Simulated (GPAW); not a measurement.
Entries from a set of simulations; values are calculated unless marked as measured.

Ga2O3 (R-3c): one start, several treatments of the self-energy. It takes space group R-3c (No. 167, trigonal). Conventional cell: a = 4.997 Å, b = 4.997 Å, c = 13.451 Å, α = 90.00°, β = 90.00°, γ = 120.00°. Ga has 6 O at 1.93 to 2.08 Å nearest. Nearest to O lie 4 Ga at 1.93 to 2.08 Å. Farther neighbours and most contacts between anions are not listed. The calculation used DFT, PBE, plane waves, PAW (and 1 further level or step) in GPAW 26.7.0, with cutoff 600 eV, GPAW PAW setups 1.2.1 data release, 4×4×4 k-mesh, nbands 167 in one of its runs. The G0W0, Godby-Needs plasmon pole is 4.698 eV, the G0W0, full frequency, Hilbert transform is 4.697 eV and the G0W0, multipole is 4.696 eV. The known limits are not at the basis limit; no spin-orbit coupling. It took 4 runs, 40 min in all on 4 MPI ranks of AMD EPYC 7571, shared host (the runs of this entry). G0W0, full frequency, Hilbert transform: −0.002 eV against G0W0, Godby-Needs plasmon pole. G0W0, multipole: −0.002 eV against G0W0, Godby-Needs plasmon pole. The cell and positions are those that the Materials Project relaxed with its own functionals (PBE, PBE+U or r2SCAN), kept fixed. This is not the form that Ga2O3 usually takes at ambient conditions. Limits: no spin-orbit coupling. Bands and cutoff are finite, so the gap is not at the basis limit. The miss can reach some tenths of an eV and take either sign; the mesh is an error of its own.

[Runs of the session that timed out or met a known fault of the program may be left out.]

[Hosts, paths, dates, database ids (printed as entryN), source tags and the programs' standing remarks are cut or masked in the printed files.]
